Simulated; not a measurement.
# Charge state 0 of Zr_Si in SiC (F-43m), part 2 of 2

Wanted: the geometry of Zr_Si at charge 0 in SiC (F-43m), and the states that it brings. We take a cell of 54 host atoms with 1 Si taken out and 1 Zr put in.

Plane-wave PAW DFT, r2SCAN; relaxation and single points of a defect supercell.

So far: Set-up; Geometry, r2SCAN.

## Step 3: Levels and charges at this geometry

Level of this step: plane-wave PAW DFT, r2SCAN; single point of a neutral defect supercell on the structure relaxed with r2SCAN; PAW set soft_1.

This run also reports how far each state near the gap is spread.

File q0.point/input.yaml:

```yaml
crystal:
  checkpoint: "../q0.relax.run"
  host: checkpoint
basis:
  ecutwfc: 500
  xc_grid: 2
hamiltonian:
  xc: r2scan
  pseudopotentials: { kind: paw, paw: { folder: soft_1 } }
kpoints:
  mp_grid: { grid: [2, 2, 2], shift: [0.5, 0.5, 0.5] }
scf:
  occupations: { method: fixed }
  max_iter: 100
output:
  forces: true
  eigenvalues: true
  charged_corrections:
    epsilon: 7.06
    static_epsilon: 10.43
    defect_position: [0.333333, 0.666667, 0.666667]
  eigenstates: { localisation: true }
  populations: true
  band_densities: [{ bands: [v1, v1] }, { bands: [c1, c1] }]
  write_density: true
  write_potential: true
  volumetric_format: npy
checkpoint:
  read: "../q0.relax.run"
  write: "../q0.point.run"
  compress: false
  write_wavefunctions: false
  write_every: 100000
```

Launch:

```console
> dft run input.yaml --threads 4 --pin off --max-ram 7536MiB --backend cpu --events-out ev --progress --plain --runs-dir out
```

Numbers of over 12 decimals in the logs are rounded to 6 here.

What it wrote:

```text
[...]
crystal.checkpoint: the structure is that of <dir>, a `relax` run, at its step 5: its result, under r2scan at a charge of 0 e; 54 atoms read, 0 with a starting moment; crystal.structure_sha256 for this input is
[...]
Crystal: 54 atoms, lattice volume = 558.142 Å³
Basis set: ecut = 500 eV, 14163 PW (Γ), exchange–correlation on 144×144×144 points (8 copies of the dense FFT grid, shifted against one another)
Bands: 166, of which v1, the nominal top of the filled ones, is band 112 counted from 1 (111 counted from 0)
Symmetry: 1 space group operations
[...]
k-points: 4 of 8 (time reversal used)
[...]
SCF iter   1: F=—  HF=-27619.571246 eV  |F-HF|=—  |Δ(HF+E_count)|=         —  Δρ=2.18e-6  dr2=2.39e-8  dr2_τ=4.91e-10  ethr=3.38e-11  ⟨swp⟩=3.0  Hψ=1558  notcnv=0
[...]
SCF iter   2: F=-27619.571246 eV  HF=-27619.571246 eV  |F-HF|=5.64e-9  |Δ(HF+E_count)|=   9.47e-9  Δρ=1.40e-6  dr2=1.02e-8  dr2_τ=1.91e-10  ethr=1.07e-11  ⟨swp⟩=7.0  Hψ=3208  notcnv=0
SCF 1 converged in 2 iterations: F = -27619.571246 eV  dr2 = 1.02e-8
[...]
SCF converged after 2 iterations
Free energy (F): -27619.571246 eV
[...]
Internal energy: -27619.571246 eV  (E = F + TS)
E sigma→0 (E₀):  -27619.571246 eV
Fermi energy:    9.585407 eV
[...]
--- Forces (eV/Å), atoms counted from 1 ---
  atom   1  Si    -0.00175879     0.00005450     0.00014904
  atom   2  C      0.00048548     0.00096687    -0.00119873
  [... 10 atoms left out ...]
  atom  13  Si     0.00282826    -0.00316236    -0.00347735
  [... 3 atoms left out ...]
  atom  17  Si    -0.00149453    -0.00191911    -0.00287001
  atom  18  C      0.00081335    -0.00291654    -0.00253300
  [... 6 atoms left out ...]
  atom  25  Si    -0.00015414     0.00238238    -0.00264626
  [... 3 atoms left out ...]
  atom  29  Si    -0.00277476    -0.00498836    -0.00300045
  atom  30  C     -0.00345986    -0.00024147    -0.00326616
  [... 3 atoms left out ...]
  atom  34  C     -0.00270042    -0.00067787    -0.00016967
  atom  35  Zr     0.00748302     0.00881701     0.00467833
  atom  36  C      0.00071416     0.00137279     0.00186291
  [... 10 atoms left out ...]
  atom  47  Si    -0.00614797     0.00218887     0.00254158
  [... 7 atoms left out ...]
  max |Σ_I F_I| component: 1.99e-3 eV/Å
--- Band table (eV) ---
[...]
[... further k-points left out ...]
--- Löwdin populations: 54 sites ---
  site symbol       q [e]
     0     Si      2.9511
     1      C      4.9701
  [... 10 atoms left out ...]
    12     Si      2.9474
  [... 3 atoms left out ...]
    16     Si      2.9462
    17      C      4.9786
  [... 6 atoms left out ...]
    24     Si      2.9474
  [... 3 atoms left out ...]
    28     Si      2.9462
    29      C      4.9786
  [... 3 atoms left out ...]
    33      C      4.9786
    34     Zr     10.9395
    35      C      4.9789
  [... 10 atoms left out ...]
    46     Si      2.9474
  [... 7 atoms left out ...]
  spilling = 0.009731 (of n_electrons = 224.000000)
--- Band densities, each state counted as filled ---
  window                                       electrons  max residual (eV)  cut levels
  bands: [v1, v1]                               2.000000             1.5e-9           1
  bands: [c1, c1]                               2.000000             7.0e-5           0
```

Elapsed: 25 s, on 4 threads of Arm Neoverse V1, shared host; peak memory 2.4 GiB.

From eigenstates.tsv, first k-point; energies on the run's zero. The participation number counts the atoms that a state is spread over, of 54; bands count from 0.

```csv
spin,band,energy (eV),occupation,participation,largest share on,share
both,106,8.921,2.00,32.9,C12,0.08
both,107,9.274,2.00,18.3,C30,0.16
both,108,9.275,2.00,18.7,C34,0.15
both,109,9.278,2.00,9.7,C36,0.27
both,110,9.555,2.00,39.0,C24,0.04
both,111,9.555,2.00,39.0,C32,0.04
both,112,12.499,0.00,47.3,Zr35,0.05
both,113,12.566,0.00,45.3,Zr35,0.06
both,114,12.566,0.00,45.3,Zr35,0.06
both,115,13.011,0.00,17.2,Zr35,0.21
both,116,13.011,0.00,17.2,Zr35,0.21
```

Under r2SCAN at the first k-point of a 2×2×2 shifted mesh, the highest filled state is spread over 39 of 54 atoms, and the lowest empty one, 2.94 eV above it, is spread over 47 of 54 atoms.

Valence electrons by atom (Löwdin), nearest atoms first, with the excess over far atoms of the same element, which can also hold differences between inequivalent host sites (the log counts sites from 0):

```csv
atom,distance from the centre (Å),electrons,excess
Zr35,0.01,10.939,-
C30,2.08,4.979,0.009
C18,2.09,4.979,0.009
C34,2.09,4.979,0.009
C36,2.10,4.979,0.009
Si29,3.10,2.946,-0.001
Si25,3.10,2.947,0.000
Si47,3.10,2.947,0.000
```

Smooth density of the highest filled band in the ac plane at fractional y = 0.667, through the centre, with atoms of Si and Zr within 0.45 Å of it.

Values in Å⁻³, 13 rows by 16 columns, each cell a mean:
```
0.003 0.001 0.001 0.001 0.001 0.001 0.001 0.002 0.002 0.001 0.001 0.002 0.001 0.001 0.001 0.002
0.010 0.006 0.003 0.002 0.002 0.002 0.004 0.003 0.001 0.001 0.003 0.007 0.005 0.002 0.001 0.006
0.009 0.015 0.027 0.014 0.023 0.014 0.003 0.005 0.003 0.001 0.003 0.007 0.012 0.010 0.002 0.005
0.003 0.005 0.031 0.037 0.037 0.045 0.011 0.004 0.003 0.002 0.001 0.002 0.003 0.011 0.009 0.002
0.001 0.001 0.005 0.013 0.010 0.019 0.055 0.024 0.003 0.001 0.001 0.001 0.001 0.002 0.005 0.002
0.004 0.004 0.001 0.001 0.003 0.022 0.032 0.017 0.003 0.001 0.001 0.003 0.002 0.001 0.001 0.001
0.003 0.010 0.007 0.002 0.001 0.012 0.037 0.028 0.005 0.001 0.001 0.003 0.006 0.003 0.001 0.000
0.000 0.003 0.009 0.006 0.002 0.001 0.007 0.015 0.009 0.003 0.001 0.001 0.004 0.006 0.002 0.000
0.000 0.000 0.002 0.003 0.002 0.001 0.003 0.008 0.011 0.007 0.001 0.001 0.001 0.002 0.002 0.001
0.002 0.001 0.000 0.000 0.002 0.006 0.005 0.003 0.003 0.002 0.003 0.009 0.005 0.001 0.000 0.000
0.003 0.005 0.003 0.001 0.001 0.005 0.013 0.008 0.002 0.000 0.004 0.016 0.014 0.004 0.001 0.001
0.001 0.005 0.007 0.003 0.001 0.001 0.005 0.012 0.007 0.002 0.001 0.005 0.011 0.015 0.009 0.002
0.001 0.001 0.003 0.003 0.001 0.001 0.002 0.006 0.007 0.004 0.001 0.000 0.003 0.012 0.012 0.003
```
Columns run along a (9.2 Å), rows up along c (9.2 Å). Atoms in or near the plane, at fractional coordinates: Si at (0.00, 0.00), Si at (0.00, 0.33), Si at (0.00, 0.67), Si at (0.33, 0.00), Si at (0.33, 0.33), Zr at (0.33, 0.67), Si at (0.67, 0.00), Si at (0.67, 0.33), Si at (0.67, 0.67).

Smooth density of the lowest empty band in the ac plane at fractional y = 0.667, through the centre, with atoms of Si and Zr within 0.45 Å of it.

Ten steps, logarithmic in the rise over the least value, from '0' (0.09 × 1e-2 Å⁻³) to '9' (2.08 × 1e-2 Å⁻³), each cell a mean:
```
25777788634556676435655565
44788888863666677645666666
53578888863566666654566666
64367888764366666555556666
64345677765446666555655566
53354477775543455445654456
42466589898555433334553234
15777779899667775224555542
35888887898677888535666666
54789988798778888735777777
63578998776678888744677776
54257899875467888743566666
54435789875556788642455665
43443478864334677641344455
21344335652344456512454333
11345554214566553114566553
22456677525666665325666776
52566677633666666424677777
63456676642456665422566777
64456776644555665543456676
65456677655665666545555676
54234566655665566545553466
30123334434555444444543234
03566665213455553124544431
```
Columns run along a (9.2 Å), rows up along c (9.2 Å). Atoms in or near the plane, at fractional coordinates: Si at (0.00, 0.00), Si at (0.00, 0.33), Si at (0.00, 0.67), Si at (0.33, 0.00), Si at (0.33, 0.33), Zr at (0.33, 0.67), Si at (0.67, 0.00), Si at (0.67, 0.33), Si at (0.67, 0.67).

Electrostatic potential energy in the ac plane at fractional y = 0.667, through the centre, with atoms of Si and Zr within 0.45 Å of it. With pseudopotentials it is smooth inside the atoms' cores, unlike the true potential.

Values in eV, 13 rows by 16 columns, each cell a mean:
```
-18 -15   8  10  -4 -16 -21   2  11   2 -15 -20  -7  10   8 -12
  3   3   9  10   9   6   2   7  11  11   8   1   4  10  11   9
  6   2   8   4  -4   2   6   3   7   4   4   5  -2   7   6   3
-14   2   8  -5 -26 -25 -11   6   6 -14 -18 -11   2   5  -7 -20
-13 -14   8   4 -20 -27 -26  -3   9  -3 -15 -17  -7  10   3 -17
 -7  -4   8  10   5 -10 -16  -2   9  10   2  -8   0  10  11   5
  8   2   7  10   8   9   7   7  10   8   9   7   2   9   9   8
 -8   1   1   3 -15 -11   2   2   6  -9 -15  -2   0   4  -3 -18
-10 -11   8   6 -18  -7 -17   5   8 -10 -12 -16  -2   9  -1 -18
-16 -13   7  11   2 -14 -18   2  11   7  -9 -18  -6   9  10  -3
  8   4   9  11  10   9   4   7  11  10  10   6   5  10  10  10
  1  -1   1   5  -8  -3   2  -2   6  -3  -6   3  -3   4   0  -9
-14  -3   7   4 -20 -11 -12   5   7 -15 -13 -15   2   8  -6 -18
```
Columns run along a (9.2 Å; values clipped at the 3rd and 97th percentile), rows up along c (9.2 Å). Atoms in or near the plane, at fractional coordinates: Si at (0.00, 0.00), Si at (0.00, 0.33), Si at (0.00, 0.67), Si at (0.33, 0.00), Si at (0.33, 0.33), Zr at (0.33, 0.67), Si at (0.67, 0.00), Si at (0.67, 0.33), Si at (0.67, 0.67).

From the caveats of place-levels on the r2SCAN run of this state at a 2×2×2 shifted mesh, each cut to its opening words:

- charge 0: its alignment with the host at atomic sites is doubtful: the mean over the far sites moves by +0.1420 eV from their farther parts to their nearer, more than [...]

## Step 4: Results

```json
{
 "charge": "0",
 "total moment": "none, the run has no spin polarisation",
 "energy gained in the first finished relaxation of this state as set up": "4.10 eV, from the randomly displaced start",
 "largest displacement from the ideal sites": "0.20 Å",
 "neighbours of Zr35": "C 2.09, C 2.09, C 2.09, C 2.09, Si 3.11, Si 3.11, Si 3.11, Si 3.11, Si 3.11, Si 3.11, Si 3.11, Si 3.11, Si 3.11, Si 3.11 Å",
 "move of Zr35 off its site": "0.00 Å",
 "highest filled state at the first k-point": "spread over 39 of 54 atoms",
 "lowest empty state at the first k-point": "2.94 eV above it, spread over 47 of 54 atoms"
}
```

What this shows: At charge 0 the cell relaxes by 4.10 eV from its start (a figure that depends in part on that start) in its first finished relaxation; after the last one (r2SCAN) atoms stand up to 0.20 Å from the ideal sites; at the first k-point the highest filled state is spread over 39 of 54 atoms and the lowest empty one lies 2.94 eV above it. place-levels (r2SCAN) holds charge 0 at 0 μB, and puts (+1/0) at -0.06 eV (with band filling) and (0/−1) at 1.77 eV (with band filling) above the valence top, with a gap of 1.71 eV. The energy fell by 4.096 eV from the randomly displaced start; against the sites as typed, C36 ends farthest off, by 0.20 Å, once the mean shift is taken out. What this leaves open: r2SCAN makes the gap too small and tends to spread out bound carriers.

[Logs are printed without paths, hosts, clocks, repeated set-up lines and the standing remarks that a program may print on its own settings, such as how far it seeks lower states.]

[Hosts, paths, dates, database ids (printed as entryN), source tags and the programs' standing remarks are cut or masked in the printed files.]

[A defect's name tells the site on which it was built; relaxed atoms can leave that site.]

[For some hosts the program warned that the k-mesh of the response run may be too coarse for force constants and the static dielectric constant; such warnings are not shown here.]
